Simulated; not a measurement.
# SiNi (Pnma): pressure against volume, fitted and tested on a withheld row

System: SiNi (Pnma), 4 Si and 4 Ni in the cell. From the study “Phonons of SiNi (Pnma) against volume”.

Method: DFT LDA, scalar-relativistic, plane waves, PAW; PAW set soft_1. Settings shared by all rows: cutoff 420 eV. The runs are without spin polarisation, although Ni often carries a moment. The PAW files were made for PBE; the program adapts parts of them to the functional of the run, but their partial waves stay those of PBE, an approximation that was not tested in this session. Only the zone centre was solved, so an instability at another wavevector cannot show here.

Each row is one cell with its response, relaxed at fixed volume as far as symmetry leaves anything free; energies are extrapolated to zero smearing, and E0 is that at rest; shape and atoms are relaxed in each cell where symmetry leaves them free; all runs use 8×12×8 k points and Methfessel-Paxton smearing of 0.2 eV.

Computed values, one withheld:

```csv
volume (Å³/atom),pressure (GPa)
10.365,?
10.595,18.99
10.825,13.58
11.056,8.61
11.286,4.08
11.401,1.99
11.516,0.00
11.747,-3.66
11.977,-6.94
12.207,-9.88
```

What pressure should the row at volume = 10.365 Å³/atom hold? Fit a suitable law to the other rows.

**Law.** The bulk modulus is B = −dP/d ln V, and it changes with volume, so the pressure is fitted as a parabola in u = ln(V/11.401). In symbols, P = c0 + c1 u + c2 u², with pressure in GPa.

**Fit.** Least squares on 9 rows gives c0 = 2.0008, c1 = -201.845 and c2 = 409.74.

| volume (Å³/atom) | u | computed | fit | computed − fit |
| --- | --- | --- | --- | --- |
| 10.595 | -0.073319 | 18.99 | 19.002 | -0.012 |
| 10.825 | -0.051843 | 13.58 | 13.566 | 0.014 |
| 11.056 | -0.030728 | 8.61 | 8.590 | 0.020 |
| 11.286 | -0.010138 | 4.08 | 4.089 | -0.009 |
| 11.401 | 0 | 1.99 | 2.001 | -0.011 |
| 11.516 | 0.010036 | 0.00 | 0.016 | -0.016 |
| 11.747 | 0.029897 | -3.66 | -3.667 | 0.007 |
| 11.977 | 0.049287 | -6.94 | -6.952 | 0.012 |
| 12.207 | 0.068308 | -9.88 | -9.875 | -0.005 |

At V = 11.401, where u = 0, the slope gives B = −dP/d ln V = 202 GPa. The fit crosses zero pressure at u = 0.0101, V = 11.52 Å³/atom.

**Prediction.** At volume = 10.365 Å³/atom, u = -0.095266, so the law predicts 24.948 GPa. The computed value is 24.90 GPa, 0.048 below the prediction (0.2 % of it). The row lies beyond the fitted rows, so this is an extrapolation. The miss is 3.8 times the rms residual of the fit, 0.013.

Wall times in the study that this comes from, which may hold more runs than are used here (LDA, SiNi, 8 atoms, cutoff 420 eV), all on 8 threads of Arm Neoverse V2, shared host:

| run | k-mesh | runs | wall time |
| --- | --- | --- | --- |
| cell relaxation | 4×6×4 | 1 | 5.8 s |
| cell relaxation | 8×12×8 | 11 | 24 to 61 s each |
| DFPT phonons | 8×12×8 | 10 | 2 to 2.4 min each |

[Logs are printed without paths, hosts, clocks, repeated set-up lines and the standing remarks that a program may print on its own settings, such as how far it seeks lower states.]

[Hosts, paths, dates, database ids (printed as entryN), source tags and the programs' standing remarks are cut or masked in the printed files.]
